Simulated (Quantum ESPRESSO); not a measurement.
## MnGaGe: which magnetic order is lowest

A self-consistent run ends on one state, which hangs on the start. Several orders of MnGaGe are started in Quantum ESPRESSO and their energies compared.

Main program and level: Quantum ESPRESSO 7.5; PBE; plane waves with GBRV 1.5 PBE potentials, no spin-orbit coupling.

## (1) Starting point

Symmetry: P4/nmm, No. 129, tetragonal system. Conventional cell: a = 3.946 Å, b = 3.946 Å, c = 5.911 Å, α = 90.00°, β = 90.00°, γ = 90.00°. Nearest to Mn lie 4 Ge at 2.58 Å and 4 Ga at 2.64 Å and 4 Mn at 2.79 Å. Nearest to Ga lie 5 Ge at 2.50 to 2.79 Å and 4 Mn at 2.64 Å. Nearest to Ge lie 5 Ga at 2.50 to 2.79 Å and 4 Mn at 2.58 Å. Farther neighbours are not listed.

The cell comes from Materials Project 2023-11-01, a database of computed structures, and need not be the stable phase.

## (2) Run 1, typed as ferro ++

The signs are those of the starting moments on the seeded atoms, the atoms that are given a moment.

pw.in

```
&CONTROL
  calculation = 'scf'
  prefix = 'pwscf'
  outdir = './tmp'
  pseudo_dir = './pseudo'
  disk_io = 'nowf'
/
&SYSTEM
  ibrav = 0
  celldm(1) = 8
  nat = 6
  ntyp = 3
  ecutwfc = 40
  ecutrho = 280
  nbnd = 64
  occupations = 'smearing'
  smearing = 'fd'
  degauss = 0.00367493
  nspin = 2
  starting_magnetization(1) = 0.2333
  starting_magnetization(2) = 0
  starting_magnetization(3) = 0
/
&ELECTRONS
  conv_thr = 1.2d-08
  electron_maxstep = 150
  mixing_beta = 0.3
/
ATOMIC_SPECIES
Mn     54.9380 mn_pbe_v1.5.uspp.F.UPF
Ga     69.7230 ga_pbe_v1.4.uspp.F.UPF
Ge     72.6300 ge_pbe_v1.4.uspp.F.UPF
CELL_PARAMETERS alat
   0.9320972536937    0.0000000000000    0.0000000000000
   0.0000000000000    0.9320972536937    0.0000000000000
   0.0000000000000    0.0000000000000    1.3962435168725
ATOMIC_POSITIONS crystal
Mn      0.0000000000    0.0000000000    0.0000000000
Mn      0.5000000000    0.5000000000    0.0000000000
Ga      0.0000000000    0.5000000000    0.7037730000
Ga      0.5000000000    0.0000000000    0.2962270000
Ge      0.0000000000    0.5000000000    0.2809470000
Ge      0.5000000000    0.0000000000    0.7190530000
K_POINTS automatic
8 8 8 0 0 0
```

Started as:

```bash
> OMP_NUM_THREADS=1 mpirun -n 4 pw.x -nk 4 -in pw.in > pw.out
```

Log:

```text
Program PWSCF v.7.5 starts

     Message from routine setup:
     using ibrav=0 with symmetry is DISCOURAGED, use correct ibrav instead

     K-points division:     npool     =       4
     Subspace diagonalization in iterative solution of the eigenvalue problem:

     G-vector sticks info
     --------------------
     sticks:   dense  smooth     PW     G-vecs:    dense   smooth      PW
     Sum        1237     709    221                49175    21201    3565

     Using Slab Decomposition

     bravais-lattice index     =            0
     lattice parameter (alat)  =       8.0000  a.u.
     unit-cell volume          =     621.0886 (a.u.)^3
     number of atoms/cell      =            6
     number of atomic types    =            3
     number of electrons       =        96.00
     number of Kohn-Sham states=           64
     kinetic-energy cutoff     =      40.0000  Ry
     charge density cutoff     =     280.0000  Ry
     scf convergence threshold =      1.2E-08
     mixing beta               =       0.3000
     number of iterations used =            8  plain     mixing
     Exchange-correlation=  SLA  PW   PBX  PBC
                           (   1   4   3   4   0   0   0)

     celldm(1)=   8.000000  celldm(2)=   0.000000  celldm(3)=   0.000000
     celldm(4)=   0.000000  celldm(5)=   0.000000  celldm(6)=   0.000000

     crystal axes: (cart. coord. in units of alat)
               a(1) = (   0.932097   0.000000   0.000000 )
               a(2) = (   0.000000   0.932097   0.000000 )
               a(3) = (   0.000000   0.000000   1.396244 )

     reciprocal axes: (cart. coord. in units 2 pi/alat)
               b(1) = (  1.072849  0.000000  0.000000 )
               b(2) = (  0.000000  1.072849  0.000000 )
               b(3) = (  0.000000  0.000000  0.716207 )

     PseudoPot. # 1 for Mn read from file:
     mn_pbe_v1.5.uspp.F.UPF
     Pseudo is Ultrasoft + core correction, Zval = 15.0
     Generated by new atomic code, or converted to UPF format
     Using radial grid of  859 points,  6 beta functions with:
                l(1) =   0
                l(2) =   0
                l(3) =   1
                l(4) =   1
                l(5) =   2
                l(6) =   2
     Q(r) pseudized with  8 coefficients,  rinner =    0.950   0.950   0.950
                                                       0.950   0.950

     PseudoPot. # 2 for Ga read from file:
     ga_pbe_v1.4.uspp.F.UPF
     Pseudo is Ultrasoft + core correction, Zval = 19.0
     Generated by new atomic code, or converted to UPF format
     Using radial grid of  871 points,  6 beta functions with:
                l(1) =   0
                l(2) =   0
                l(3) =   1
                l(4) =   1
                l(5) =   2
                l(6) =   2
     Q(r) pseudized with  8 coefficients,  rinner =    1.250   1.250   1.250
                                                       1.250   1.250

     PseudoPot. # 3 for Ge read from file:
     ge_pbe_v1.4.uspp.F.UPF
     Pseudo is Ultrasoft + core correction, Zval = 14.0
     Generated by new atomic code, or converted to UPF format
     Using radial grid of  873 points,  6 beta functions with:
                l(1) =   0
                l(2) =   0
                l(3) =   1
                l(4) =   1
                l(5) =   2
                l(6) =   2
     Q(r) pseudized with  8 coefficients,  rinner =    1.400   1.400   1.400
                                                       1.400   1.400

     atomic species   valence    mass     pseudopotential
     Mn               15.00    54.93800     Mn( 1.00)
     Ga               19.00    69.72300     Ga( 1.00)
     Ge               14.00    72.63000     Ge( 1.00)

     Starting magnetic structure
     atomic species   magnetization
     Mn              0.233
     Ga              0.000
     Ge              0.000

     16 Sym. Ops., with inversion, found ( 8 have fractional translation)

   Cartesian axes

     site n.     atom                  positions (alat units)
         1        Mn     tau(   1) = (   0.0000000   0.0000000   0.0000000  )
         2        Mn     tau(   2) = (   0.4660486   0.4660486   0.0000000  )
         3        Ga     tau(   3) = (   0.0000000   0.4660486   0.9826385  )
         4        Ga     tau(   4) = (   0.4660486   0.0000000   0.4136050  )
         5        Ge     tau(   5) = (   0.0000000   0.4660486   0.3922704  )
         6        Ge     tau(   6) = (   0.4660486   0.0000000   1.0039731  )

     number of k points=    75  Fermi-Dirac smearing, width (Ry)=  0.0037
                       cart. coord. in units 2pi/alat
        k(    1) = (   0.0000000   0.0000000   0.0000000), wk =   0.0019531
        k(    2) = (   0.0000000   0.0000000   0.0895259), wk =   0.0039062
        k(    3) = (   0.0000000   0.0000000   0.1790519), wk =   0.0039062
        k(    4) = (   0.0000000   0.0000000   0.2685778), wk =   0.0039062
        k(    5) = (   0.0000000   0.0000000  -0.3581037), wk =   0.0019531
        [... 70 further k-points ...]

     Dense  grid:    49175 G-vectors     FFT dimensions: (  40,  40,  60)

     Smooth grid:    21201 G-vectors     FFT dimensions: (  32,  32,  45)

     Check: negative core charge=   -0.000027
     Generating pointlists ...
     new r_m :   0.2513 (alat units)  2.0102 (a.u.) for type    1
     new r_m :   0.2435 (alat units)  1.9482 (a.u.) for type    2
     new r_m :   0.2435 (alat units)  1.9482 (a.u.) for type    3

     Initial potential from superposition of free atoms

     starting charge      92.9981, renormalised to      96.0000
     Starting wfcs are   68 randomized atomic wfcs

     Self-consistent Calculation

     iteration #  1     ecut=    40.00 Ry     beta= 0.30
     Davidson diagonalization with overlap
     ethr =  1.00E-02,  avg # of iterations =  4.5

     total energy              =   -1679.22902406 Ry
     estimated scf accuracy    <       7.03098814 Ry

     total magnetization       =     4.58 Bohr mag/cell
     absolute magnetization    =     5.11 Bohr mag/cell

     iteration #  2     ecut=    40.00 Ry     beta= 0.30
     Davidson diagonalization with overlap
     ethr =  7.32E-03,  avg # of iterations =  2.0

     total energy              =   -1680.03844197 Ry
     estimated scf accuracy    <       1.54481818 Ry

     total magnetization       =     4.63 Bohr mag/cell
     absolute magnetization    =     5.33 Bohr mag/cell

     iteration #  3     ecut=    40.00 Ry     beta= 0.30
     Davidson diagonalization with overlap
     ethr =  1.61E-03,  avg # of iterations =  2.0

     total energy              =   -1680.22873320 Ry
     estimated scf accuracy    <       2.36726602 Ry

     total magnetization       =     4.43 Bohr mag/cell
     absolute magnetization    =     5.13 Bohr mag/cell

     [... further iterations left out ...]

     iteration # 11     ecut=    40.00 Ry     beta= 0.30
     Davidson diagonalization with overlap
     ethr =  4.22E-09,  avg # of iterations =  3.1

     total energy              =   -1680.44610088 Ry
     estimated scf accuracy    <       0.00000129 Ry

     total magnetization       =     4.40 Bohr mag/cell
     absolute magnetization    =     5.09 Bohr mag/cell

     iteration # 12     ecut=    40.00 Ry     beta= 0.30
     Davidson diagonalization with overlap
     ethr =  1.35E-09,  avg # of iterations =  2.0

     total energy              =   -1680.44610180 Ry
     estimated scf accuracy    <       0.00000028 Ry

     total magnetization       =     4.40 Bohr mag/cell
     absolute magnetization    =     5.09 Bohr mag/cell

     iteration # 13     ecut=    40.00 Ry     beta= 0.30
     Davidson diagonalization with overlap
     ethr =  2.91E-10,  avg # of iterations =  2.1

     total energy              =   -1680.44610208 Ry
     estimated scf accuracy    <       0.00000003 Ry

     total magnetization       =     4.40 Bohr mag/cell
     absolute magnetization    =     5.08 Bohr mag/cell

     iteration # 14     ecut=    40.00 Ry     beta= 0.30
     Davidson diagonalization with overlap
     ethr =  3.60E-11,  avg # of iterations =  2.7

     Magnetic moment per site  (integrated on atomic sphere of radius R)
     atom   1 (R=0.251)  charge= 13.5049  magn=  2.2721
     atom   2 (R=0.251)  charge= 13.5049  magn=  2.2721
     atom   3 (R=0.244)  charge= 17.1501  magn= -0.0306
     atom   4 (R=0.244)  charge= 17.1501  magn= -0.0306
     atom   5 (R=0.244)  charge= 11.9336  magn= -0.0624
     atom   6 (R=0.244)  charge= 11.9336  magn= -0.0624

     End of self-consistent calculation

     Number of k-points >= 100: set verbosity='high' to print the bands.

     the Fermi energy is    14.1190 ev

!    total energy              =   -1680.44610225 Ry
     estimated scf accuracy    <       0.00000001 Ry
     smearing contrib. (-TS)   =      -0.00172705 Ry
     internal energy E=F+TS    =   -1680.44437520 Ry

     The total energy is F=E-TS. E is the sum of the following terms:
     one-electron contribution =   -1093.45942753 Ry
     hartree contribution      =     610.46990492 Ry
     xc contribution           =    -267.14604218 Ry
     ewald contribution        =    -930.30881041 Ry

     total magnetization       =     4.40 Bohr mag/cell
     absolute magnetization    =     5.08 Bohr mag/cell

     convergence has been achieved in  14 iterations

=------------------------------------------------------------------------------=
   JOB DONE.
=------------------------------------------------------------------------------=
```

It took 2.3 min on 4 MPI ranks of Intel Xeon Platinum 8259CL at 2.50GHz (Skylake/Cascade Lake), shared host; peak memory 0.89 GiB.

Spin moment in the atom's sphere by atom:

```
atom  spin moment in the atom's sphere (μB)
 Mn1                                   2.27
 Mn2                                   2.27
 Ga3                                  -0.03
 Ga4                                  -0.03
 Ge5                                  -0.06
 Ge6                                  -0.06
```

Read from the output:

```
smearing term TS       : 0.02350 eV
magnetization          : 4.396 μB
absolute magnetization : 5.082 μB
final state            : ferromagnetic
```

## (3) Run 2 (antiferro +−)

pw.in, as its differences from that of step 2:

```diff
@@ -11,6 +11,6 @@
   nat = 6
-  ntyp = 3
+  ntyp = 4
   ecutwfc = 40
   ecutrho = 280
-  nbnd = 64
+  nbnd = 60
   occupations = 'smearing'
@@ -20,4 +20,5 @@
   starting_magnetization(1) = 0.2333
-  starting_magnetization(2) = 0
+  starting_magnetization(2) = -0.2333
   starting_magnetization(3) = 0
+  starting_magnetization(4) = 0
 /
@@ -29,3 +30,4 @@
 ATOMIC_SPECIES
-Mn     54.9380 mn_pbe_v1.5.uspp.F.UPF
+Mn1    54.9380 mn_pbe_v1.5.uspp.F.UPF
+Mn2    54.9380 mn_pbe_v1.5.uspp.F.UPF
 Ga     69.7230 ga_pbe_v1.4.uspp.F.UPF
@@ -37,4 +39,4 @@
 ATOMIC_POSITIONS crystal
-Mn      0.0000000000    0.0000000000    0.0000000000
-Mn      0.5000000000    0.5000000000    0.0000000000
+Mn1     0.0000000000    0.0000000000    0.0000000000
+Mn2     0.5000000000    0.5000000000    0.0000000000
 Ga      0.0000000000    0.5000000000    0.7037730000
```

Log:

```text
[banner, memory and clock lines left out]
Program PWSCF v.7.5 starts

     Message from routine setup:
     using ibrav=0 with symmetry is DISCOURAGED, use correct ibrav instead

     bravais-lattice index     =            0
     lattice parameter (alat)  =       8.0000  a.u.
     unit-cell volume          =     621.0886 (a.u.)^3
     number of atoms/cell      =            6
     number of atomic types    =            4
     number of electrons       =        96.00
     number of Kohn-Sham states=           60
     kinetic-energy cutoff     =      40.0000  Ry
     charge density cutoff     =     280.0000  Ry
     scf convergence threshold =      1.2E-08
     mixing beta               =       0.3000
     number of iterations used =            8  plain     mixing
     Exchange-correlation=  SLA  PW   PBX  PBC
                           (   1   4   3   4   0   0   0)

     celldm(1)=   8.000000  celldm(2)=   0.000000  celldm(3)=   0.000000
     celldm(4)=   0.000000  celldm(5)=   0.000000  celldm(6)=   0.000000

     crystal axes: (cart. coord. in units of alat)
               a(1) = (   0.932097   0.000000   0.000000 )
               a(2) = (   0.000000   0.932097   0.000000 )
               a(3) = (   0.000000   0.000000   1.396244 )

     reciprocal axes: (cart. coord. in units 2 pi/alat)
               b(1) = (  1.072849  0.000000  0.000000 )
               b(2) = (  0.000000  1.072849  0.000000 )
               b(3) = (  0.000000  0.000000  0.716207 )

     PseudoPot. # 1 for Mn read from file:
     mn_pbe_v1.5.uspp.F.UPF
     Pseudo is Ultrasoft + core correction, Zval = 15.0

     PseudoPot. # 2 for Mn read from file:
     mn_pbe_v1.5.uspp.F.UPF
     Pseudo is Ultrasoft + core correction, Zval = 15.0

     PseudoPot. # 3 for Ga read from file:
     ga_pbe_v1.4.uspp.F.UPF
     Pseudo is Ultrasoft + core correction, Zval = 19.0

     PseudoPot. # 4 for Ge read from file:
     ge_pbe_v1.4.uspp.F.UPF
     Pseudo is Ultrasoft + core correction, Zval = 14.0

     atomic species   valence    mass     pseudopotential
     Mn1              15.00    54.93800     Mn( 1.00)
     Mn2              15.00    54.93800     Mn( 1.00)
     Ga               19.00    69.72300     Ga( 1.00)
     Ge               14.00    72.63000     Ge( 1.00)

     Starting magnetic structure
     atomic species   magnetization
     Mn1             0.233
     Mn2            -0.233
     Ga              0.000
     Ge              0.000

      8 Sym. Ops. (no inversion) found

   Cartesian axes

     site n.     atom                  positions (alat units)
         1        Mn1    tau(   1) = (   0.0000000   0.0000000   0.0000000  )
         2        Mn2    tau(   2) = (   0.4660486   0.4660486   0.0000000  )
         3        Ga     tau(   3) = (   0.0000000   0.4660486   0.9826385  )
         4        Ga     tau(   4) = (   0.4660486   0.0000000   0.4136050  )
         5        Ge     tau(   5) = (   0.0000000   0.4660486   0.3922704  )
         6        Ge     tau(   6) = (   0.4660486   0.0000000   1.0039731  )

     number of k points=    75  Fermi-Dirac smearing, width (Ry)=  0.0037
                       cart. coord. in units 2pi/alat
        k(    1) = (   0.0000000   0.0000000   0.0000000), wk =   0.0019531
        k(    2) = (   0.0000000   0.0000000   0.0895259), wk =   0.0039062
        k(    3) = (   0.0000000   0.0000000   0.1790519), wk =   0.0039062
        k(    4) = (   0.0000000   0.0000000   0.2685778), wk =   0.0039062
        k(    5) = (   0.0000000   0.0000000  -0.3581037), wk =   0.0019531
        [... 70 further k-points ...]

     Dense  grid:    49175 G-vectors     FFT dimensions: (  40,  40,  60)

     Smooth grid:    21201 G-vectors     FFT dimensions: (  32,  32,  45)

     Check: negative core charge=   -0.000027
     Generating pointlists ...
     new r_m :   0.2513 (alat units)  2.0102 (a.u.) for type    1
     new r_m :   0.2513 (alat units)  2.0102 (a.u.) for type    2
     new r_m :   0.2435 (alat units)  1.9482 (a.u.) for type    3
     new r_m :   0.2435 (alat units)  1.9482 (a.u.) for type    4

     Initial potential from superposition of free atoms

     starting charge      92.9981, renormalised to      96.0000
     Starting wfcs are   68 randomized atomic wfcs

     Self-consistent Calculation

     iteration #  1     ecut=    40.00 Ry     beta= 0.30
     Davidson diagonalization with overlap
     ethr =  1.00E-02,  avg # of iterations =  3.0

     total energy              =   -1679.29674746 Ry
     estimated scf accuracy    <       6.81429612 Ry

     total magnetization       =    -0.00 Bohr mag/cell
     absolute magnetization    =     5.55 Bohr mag/cell

     iteration #  2     ecut=    40.00 Ry     beta= 0.30
     Davidson diagonalization with overlap
     ethr =  7.10E-03,  avg # of iterations =  2.0

     total energy              =   -1680.02718647 Ry
     estimated scf accuracy    <       1.54036185 Ry

     total magnetization       =    -0.00 Bohr mag/cell
     absolute magnetization    =     5.35 Bohr mag/cell

     [... further iterations left out ...]

     iteration # 14     ecut=    40.00 Ry     beta= 0.30
     Davidson diagonalization with overlap
     ethr =  1.93E-10,  avg # of iterations =  2.9

     total energy              =   -1680.43405075 Ry
     estimated scf accuracy    <       0.00000006 Ry

     total magnetization       =     0.00 Bohr mag/cell
     absolute magnetization    =     5.87 Bohr mag/cell

     iteration # 15     ecut=    40.00 Ry     beta= 0.30
     Davidson diagonalization with overlap
     ethr =  6.32E-11,  avg # of iterations =  2.0

     Magnetic moment per site  (integrated on atomic sphere of radius R)
     atom   1 (R=0.251)  charge= 13.5012  magn=  2.6070
     atom   2 (R=0.251)  charge= 13.5012  magn= -2.6069
     atom   3 (R=0.244)  charge= 17.1584  magn= -0.0000
     atom   4 (R=0.244)  charge= 17.1584  magn= -0.0000
     atom   5 (R=0.244)  charge= 11.9413  magn= -0.0000
     atom   6 (R=0.244)  charge= 11.9413  magn= -0.0000

     End of self-consistent calculation

     Number of k-points >= 100: set verbosity='high' to print the bands.

     the Fermi energy is    14.0227 ev

!    total energy              =   -1680.43405079 Ry
     estimated scf accuracy    <          6.3E-09 Ry
     smearing contrib. (-TS)   =      -0.00205273 Ry
     internal energy E=F+TS    =   -1680.43199806 Ry

     The total energy is F=E-TS. E is the sum of the following terms:
     one-electron contribution =   -1093.59159985 Ry
     hartree contribution      =     610.69098849 Ry
     xc contribution           =    -267.22257629 Ry
     ewald contribution        =    -930.30881041 Ry

     total magnetization       =     0.00 Bohr mag/cell
     absolute magnetization    =     5.87 Bohr mag/cell

     convergence has been achieved in  15 iterations
```

Wall time 2.3 min (4 MPI ranks); peak memory 0.86 GiB; 9.3 min of CPU time.

Spin moment in the atom's sphere by atom:

```
atom  spin moment in the atom's sphere (μB)
 Mn1                                   2.61
 Mn2                                  -2.61
 Ga3                                   0.00
 Ga4                                   0.00
 Ge5                                   0.00
 Ge6                                   0.00
```

Read from the output:

```
smearing term TS       : 0.02793 eV
magnetization          : 0 μB
absolute magnetization : 5.874 μB
final state            : antiferromagnetic
```

(Part 1 of 2 ends here.)

[Logs and program files are shortened in this print: banners, set-up blocks, solver, clock and traceback lines can be left out without a mark of their own.]

[Logs are printed without paths, hosts, clocks, repeated set-up lines and the standing remarks that a program may print on its own settings, such as how far it seeks lower states.]

[Hosts, paths, dates, database ids (printed as entryN), source tags and the programs' standing remarks are cut or masked in the printed files.]

[Where a cell is said to come from a database of computed structures, the database is the Materials Project.]
